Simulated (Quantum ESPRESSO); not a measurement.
# TlCl (Pm-3m): functionals and potentials for phonons

How much do the vibrations of TlCl (Pm-3m) move from one level of theory to another?

Calculated with Quantum ESPRESSO 7.5; DFT LDA, scalar-relativistic, plane waves, PseudoDojo norm-conserving pseudopotentials.

The database entry behind the starting cell differs from later determinations by our own check (0.1 to 0.3 % short, probably kX units), so it need not match the best structure at ambient conditions.

## 1. The structure

It takes space group Pm-3m (No. 221, cubic). The conventional cell has a = 3.834 Å, b = 3.834 Å, c = 3.834 Å, α = 90.00°, β = 90.00°, γ = 90.00°. Nearest to Tl lie 8 Cl at 3.32 Å. Cl has 8 Tl at 3.32 Å nearest. Farther neighbours and most contacts between anions are not listed.

Structure file:

```cif
data_structure
_symmetry_space_group_name_H-M 'P 1'
_symmetry_Int_Tables_number 1
_cell_length_a 3.8340
_cell_length_b 3.8340
_cell_length_c 3.8340
_cell_angle_alpha 90.000
_cell_angle_beta 90.000
_cell_angle_gamma 90.000
_cell_volume 56.36
loop_
_atom_site_label
_atom_site_type_symbol
_atom_site_fract_x
_atom_site_fract_y
_atom_site_fract_z
_atom_site_occupancy
Tl1 Tl 0.00000 0.00000 0.00000 1
Cl2 Cl 0.50000 0.50000 0.50000 1
```

## 2. A probe with smearing

Before anything dear is run, a loose run with smearing shows whether this is a metal and how far the cell is from rest.

Contents of probe.in:

```
&control
   calculation = 'scf'
   prefix = 'x'
   outdir = './tmp'
   pseudo_dir = './pseudo'
   tprnfor = .true.
   tstress = .true.
   verbosity = 'high'
/
&system
   ibrav = 1
   celldm(1) = 7.24520996
   nat = 2
   ntyp = 2
   ecutwfc = 62.0
   occupations = 'smearing'
   smearing = 'gaussian'
   degauss = 0.01
/
&electrons
   conv_thr = 1.0d-07
   mixing_beta = 0.7
   electron_maxstep = 100
/
ATOMIC_SPECIES
 Tl    204.3800  Tl.upf
 Cl     35.4500  Cl.upf
ATOMIC_POSITIONS crystal
 Tl     0.000000000   0.000000000   0.000000000
 Cl     0.500000000   0.500000000   0.500000000
K_POINTS automatic
 6 6 6 0 0 0
```

On the command line:

```console
> OMP_NUM_THREADS=1 mpirun -n 4 pw.x -nk 4 -in probe.in > probe.out
```

The log of the run:

```text
[banners, grids, parts of the stress and lines that vanish by symmetry left out]
Program PWSCF v.7.5
     bravais-lattice index     =            1
     lattice parameter (alat)  =       7.2452  a.u.
[...]
kinetic-energy cutoff     =      62.0000  Ry
     charge density cutoff     =     248.0000  Ry
     scf convergence threshold =      1.0E-07
[...]
Exchange-correlation= SLA  PW   NOGX NOGC
                           (   1   4   0   0   0   0   0)
[...]
48 Sym. Ops., with inversion, found
[...]
(     0          1          0      )
                  (     0          0          1      )
[...]
(  0.0000000  1.0000000  0.0000000 )
                  (  0.0000000  0.0000000  1.0000000 )
[...]
(     0         -1          0      )
                  (     0          0          1      )
[...]
(  0.0000000 -1.0000000  0.0000000 )
[...]
(     0          0          1      )
                  (     1          0          0      )
[...]
( -1.0000000  0.0000000  0.0000000 )
                  (  0.0000000  1.0000000  0.0000000 )
[...]
number of k points=    20  Gaussian smearing, width (Ry)=  0.0100
[...]
End of self-consistent calculation
[...]
the Fermi energy is     6.3451 ev
!    total energy              =    -154.27807742 Ry
[...]
convergence has been achieved in   7 iterations
[...]
atom    1 type  1   force =     0.00000000    0.00000000    0.00000000
     atom    2 type  2   force =     0.00000000    0.00000000    0.00000000
[...]
Total force =     0.000000     Total SCF correction =     0.000000
[...]
total   stress  (Ry/bohr**3)                   (kbar)     P=      -32.01
[...]
XML data file, charge density, pseudopotentials, collected wavefunctions

   JOB DONE.
```

Run time: 4.4 s. Hardware: 4 MPI ranks of Intel Xeon at 2.70GHz, shared host; 16 s of CPU time.

This step gave:

- volume per atom: 28.18 Å³
- pressure: -3.201 GPa
- gap on the k-mesh: 1.870 eV

A gap of 1.9 eV opens on this mesh, so the crystal is taken as an insulator; the start stands at -3.2 GPa.

## 3. Relaxing the cell and atoms

The relaxation runs at a cutoff a fifth above that of the response, since stress converges more slowly with the basis than frequencies do. Forces and stress are brought to rest with tight thresholds.

Contents of relax.in:

```
&control
   calculation = 'vc-relax'
   prefix = 'x'
   outdir = './tmp'
   pseudo_dir = './pseudo'
   tprnfor = .true.
   tstress = .true.
   forc_conv_thr = 2.0d-05
   etot_conv_thr = 1.0d-07
   nstep = 40
/
&system
   ibrav = 1
   celldm(1) = 7.24520996
   nat = 2
   ntyp = 2
   ecutwfc = 74
   occupations = 'fixed'
   nbnd = 12
/
&electrons
   conv_thr = 1.0d-11
   mixing_beta = 0.7
   electron_maxstep = 100
/
&ions
/
&cell
   press_conv_thr = 0.2
/
ATOMIC_SPECIES
 Tl    204.3800  Tl.upf
 Cl     35.4500  Cl.upf
ATOMIC_POSITIONS crystal
 Tl     0.000000000   0.000000000   0.000000000
 Cl     0.500000000   0.500000000   0.500000000
K_POINTS automatic
 6 6 6 0 0 0
```

On the command line:

```console
> OMP_NUM_THREADS=1 mpirun -n 4 pw.x -nk 4 -in relax.in > relax.out
```

The log of the run:

```text
[banners, grids, parts of the stress and lines that vanish by symmetry left out]
[banner, memory and clock lines left out]
Program PWSCF v.7.5

[...]
kinetic-energy cutoff     =      74.0000  Ry
     charge density cutoff     =     296.0000  Ry
     scf convergence threshold =      1.0E-11
[...]
energy convergence thresh.=      1.0E-07
     force convergence thresh. =      2.0E-05
     press convergence thresh. =      2.0E-01
     Exchange-correlation= SLA  PW   NOGX NOGC
                           (   1   4   0   0   0   0   0)
[...]
48 Sym. Ops., with inversion, found
[...]
number of k points=    20
[...]
End of self-consistent calculation
[...]
highest occupied, lowest unoccupied level (ev):     5.0674    6.9376
!    total energy              =    -154.27812318 Ry
[...]
convergence has been achieved in  10 iterations
[...]
atom    1 type  1   force =     0.00000000    0.00000000    0.00000000
     atom    2 type  2   force =     0.00000000    0.00000000    0.00000000
     Total force =     0.000000     Total SCF correction =     0.000000
[...]
total   stress  (Ry/bohr**3)                   (kbar)     P=      -31.84
[...]
number of bfgs steps    =   0
[...]
CELL_PARAMETERS (alat=  7.24520996)
[...]
ATOMIC_POSITIONS (crystal)
Tl               0.0000000000        0.0000000000        0.0000000000
Cl               0.5000000000        0.5000000000        0.5000000000
[...]
New effective cutoffs (rho, wfc):  298.79   74.80
[...]
End of self-consistent calculation
[...]
highest occupied, lowest unoccupied level (ev):     5.2971    7.1277
!    total energy              =    -154.27938137 Ry
[...]
convergence has been achieved in   7 iterations
[...]
atom    1 type  1   force =     0.00000000    0.00000000    0.00000000
     atom    2 type  2   force =     0.00000000    0.00000000    0.00000000
     Total force =     0.000000     Total SCF correction =     0.000000
[...]
total   stress  (Ry/bohr**3)                   (kbar)     P=      -28.39
[...]
number of bfgs steps    =   1
[...]
WARNING: bfgs curvature condition failed, Theta= 0.907
[...]
CELL_PARAMETERS (alat=  7.24520996)
[...]
ATOMIC_POSITIONS (crystal)
Tl               0.0000000000        0.0000000000        0.0000000000
Cl               0.5000000000        0.5000000000        0.5000000000
[...]
New effective cutoffs (rho, wfc):  303.72   76.04
[...]
End of self-consistent calculation
[...]
highest occupied, lowest unoccupied level (ev):     5.6534    7.4220
!    total energy              =    -154.28095782 Ry
[...]
convergence has been achieved in  10 iterations
[...]
atom    1 type  1   force =     0.00000000    0.00000000    0.00000000
     atom    2 type  2   force =     0.00000000    0.00000000    0.00000000
     Total force =     0.000000     Total SCF correction =     0.000000
[...]
total   stress  (Ry/bohr**3)                   (kbar)     P=      -22.50
[...]
number of bfgs steps    =   2
[...]
CELL_PARAMETERS (alat=  7.24520996)
[...]
ATOMIC_POSITIONS (crystal)
[...]
New effective cutoffs (rho, wfc):  311.36   77.95
[...]
End of self-consistent calculation
[...]
total   stress  (Ry/bohr**3)                   (kbar)     P=      -11.86
[...]
number of bfgs steps    =   3
[...]
CELL_PARAMETERS (alat=  7.24520996)
[...]
ATOMIC_POSITIONS (crystal)
[...]
New effective cutoffs (rho, wfc):  319.76   80.05
[...]
End of self-consistent calculation
[...]
highest occupied, lowest unoccupied level (ev):     6.8481    8.4050
!    total energy              =    -154.28301694 Ry
[...]
convergence has been achieved in  10 iterations
[...]
atom    1 type  1   force =     0.00000000    0.00000000    0.00000000
     atom    2 type  2   force =     0.00000000    0.00000000    0.00000000
     Total force =     0.000000     Total SCF correction =     0.000000
[...]
total   stress  (Ry/bohr**3)                   (kbar)     P=        2.17
[...]
number of bfgs steps    =   4
[...]
CELL_PARAMETERS (alat=  7.24520996)
[...]
ATOMIC_POSITIONS (crystal)
[...]
New effective cutoffs (rho, wfc):  318.47   79.73
[...]
End of self-consistent calculation
[...]
highest occupied, lowest unoccupied level (ev):     6.7500    8.3244
!    total energy              =    -154.28303092 Ry
[...]
convergence has been achieved in   9 iterations
[...]
atom    1 type  1   force =     0.00000000    0.00000000    0.00000000
     atom    2 type  2   force =     0.00000000    0.00000000    0.00000000
     Total force =     0.000000     Total SCF correction =     0.000000
[...]
total   stress  (Ry/bohr**3)                   (kbar)     P=       -0.15
[...]
number of bfgs steps    =   5
[...]
CELL_PARAMETERS (alat=  7.24520996)
[...]
ATOMIC_POSITIONS (crystal)
[...]
New effective cutoffs (rho, wfc):  318.56   79.75
[...]
End of self-consistent calculation
[...]
highest occupied, lowest unoccupied level (ev):     6.7565    8.3297
!    total energy              =    -154.28303100 Ry
[...]
convergence has been achieved in   7 iterations
[...]
atom    1 type  1   force =     0.00000000    0.00000000    0.00000000
     atom    2 type  2   force =     0.00000000    0.00000000    0.00000000
     Total force =     0.000000     Total SCF correction =     0.000000
[...]
total   stress  (Ry/bohr**3)                   (kbar)     P=       -0.00
[...]
bfgs converged in   7 scf cycles and   6 bfgs steps
[...]
End of BFGS Geometry Optimization
     Final enthalpy           =    -154.2830309980 Ry
     File ./tmp/x.bfgs deleted, as requested
[...]
CELL_PARAMETERS (alat=  7.24520996)
[...]
ATOMIC_POSITIONS (crystal)
Tl               0.0000000000        0.0000000000        0.0000000000
Cl               0.5000000000        0.5000000000        0.5000000000
[...]
Final scf calculation at the relaxed structure.
[...]
kinetic-energy cutoff     =      74.0000  Ry
     charge density cutoff     =     296.0000  Ry
     scf convergence threshold =      1.0E-13
[...]
press convergence thresh. =      2.0E-01
     Exchange-correlation= SLA  PW   NOGX NOGC
                           (   1   4   0   0   0   0   0)
[...]
48 Sym. Ops., with inversion, found
[...]
number of k points=    20
[...]
c_bands:  1 eigenvalues not converged
     c_bands:  1 eigenvalues not converged
[...]
End of self-consistent calculation
[...]
highest occupied, lowest unoccupied level (ev):     6.7565    8.3297
!    total energy              =    -154.28302744 Ry
[...]
convergence has been achieved in  11 iterations
[...]
atom    1 type  1   force =     0.00000000    0.00000000    0.00000000
     atom    2 type  2   force =     0.00000000    0.00000000    0.00000000
     Total force =     0.000000     Total SCF correction =     0.000000
[...]
total   stress  (Ry/bohr**3)                   (kbar)     P=        0.02
[...]
XML data file, charge density, pseudopotentials, collected wavefunctions
```

Run time: 37 s. Hardware: 4 MPI ranks; 2.4 min of CPU time.

Step by step:

```
step  energy less that of the first step (eV)  largest force (eV/Å)  pressure (GPa)  volume (Å³)
   1                                   0.0000                0.0000           -3.18        56.36
   2                                  -0.0171                0.0000           -2.84        55.45
   3                                  -0.0386                0.0000           -2.25        54.10
   4                                  -0.0600                0.0000           -1.19        52.12
   5                                  -0.0666                0.0000            0.22        50.08
   6                                  -0.0668                0.0000           -0.01        50.39
   7                                  -0.0668                0.0000            0.00        50.37
   8                                  -0.0667                0.0000            0.00        50.37
```

```
conventional cell, symmetrised  before  after   change
                         a (Å)   3.834  3.693   -3.7 %
                         b (Å)   3.834  3.693   -3.7 %
                         c (Å)   3.834  3.693   -3.7 %
              volume (Å³/atom)   28.18  25.18  -10.6 %
```

Final coordinates:

```cif
data_structure
_symmetry_space_group_name_H-M 'P 1'
_symmetry_Int_Tables_number 1
_cell_length_a 3.6930
_cell_length_b 3.6930
_cell_length_c 3.6930
_cell_angle_alpha 90.000
_cell_angle_beta 90.000
_cell_angle_gamma 90.000
_cell_volume 50.37
loop_
_atom_site_label
_atom_site_type_symbol
_atom_site_fract_x
_atom_site_fract_y
_atom_site_fract_z
_atom_site_occupancy
Tl1 Tl 0.00000 0.00000 0.00000 1
Cl2 Cl 0.50000 0.50000 0.50000 1
```

The last row of the table of steps is pw.x's closing run on a basis chosen anew for the final cell, so its energy can jump.

Numbers from this step:

```yaml
volume_per_atom: 25.18 Å³
pressure: 0.002 GPa
gap_on_the_k_mesh: 1.573 eV
```

The volume changes by -10.6 % from the cell with which this run began.

## 4. Self-consistent run for the response

Perturbation theory inherits every error of the wavefunctions, so the threshold is set near the limit of the arithmetic. With a gap, occupations are fixed, which also allows the response to an electric field.

Contents of scf.in:

```
&control
   calculation = 'scf'
   prefix = 'x'
   outdir = './tmp'
   pseudo_dir = './pseudo'
   tprnfor = .true.
   tstress = .true.
/
&system
   ibrav = 1
   celldm(1) = 6.97883131
   nat = 2
   ntyp = 2
   ecutwfc = 62.0
   occupations = 'fixed'
   nbnd = 12
/
&electrons
   conv_thr = 1.0d-12
   mixing_beta = 0.7
   electron_maxstep = 100
/
ATOMIC_SPECIES
 Tl    204.3800  Tl.upf
 Cl     35.4500  Cl.upf
ATOMIC_POSITIONS crystal
 Tl     0.000000000   0.000000000   0.000000000
 Cl     0.500000000   0.500000000   0.500000000
K_POINTS automatic
 6 6 6 0 0 0
```

On the command line:

```console
> OMP_NUM_THREADS=1 mpirun -n 4 pw.x -nk 4 -in scf.in > scf.out
```

The log of the run:

```text
[banners, grids, parts of the stress and lines that vanish by symmetry left out]
[banner, memory and clock lines left out]
Program PWSCF v.7.5

[...]
kinetic-energy cutoff     =      62.0000  Ry
     charge density cutoff     =     248.0000  Ry
     scf convergence threshold =      1.0E-12
[...]
Exchange-correlation= SLA  PW   NOGX NOGC
                           (   1   4   0   0   0   0   0)
[...]
48 Sym. Ops., with inversion, found
[...]
number of k points=    20
[...]
End of self-consistent calculation
[...]
highest occupied, lowest unoccupied level (ev):     6.7566    8.3297
!    total energy              =    -154.28298093 Ry
[...]
convergence has been achieved in  11 iterations
[...]
atom    1 type  1   force =     0.00000000    0.00000000    0.00000000
     atom    2 type  2   force =     0.00000000    0.00000000    0.00000000
     Total force =     0.000000     Total SCF correction =     0.000000
[...]
total   stress  (Ry/bohr**3)                   (kbar)     P=       -0.22
[...]
XML data file, charge density, pseudopotentials, collected wavefunctions
```

Run time: 4.1 s. Hardware: 4 MPI ranks; 15 s of CPU time.

Numbers from this step:

```yaml
pressure: -0.02200 GPa
```

The cell stands at -0.022 GPa, close enough for phonons.

[end of part 1 of 4]

[Host names and launcher messages were left out of these logs when they were recorded.]

[Logs are printed without paths, hosts, clocks, repeated set-up lines and the standing remarks that a program may print on its own settings, such as how far it seeks lower states.]

[Hosts, paths, dates, database ids (printed as entryN), source tags and the programs' standing remarks are cut or masked in the printed files.]
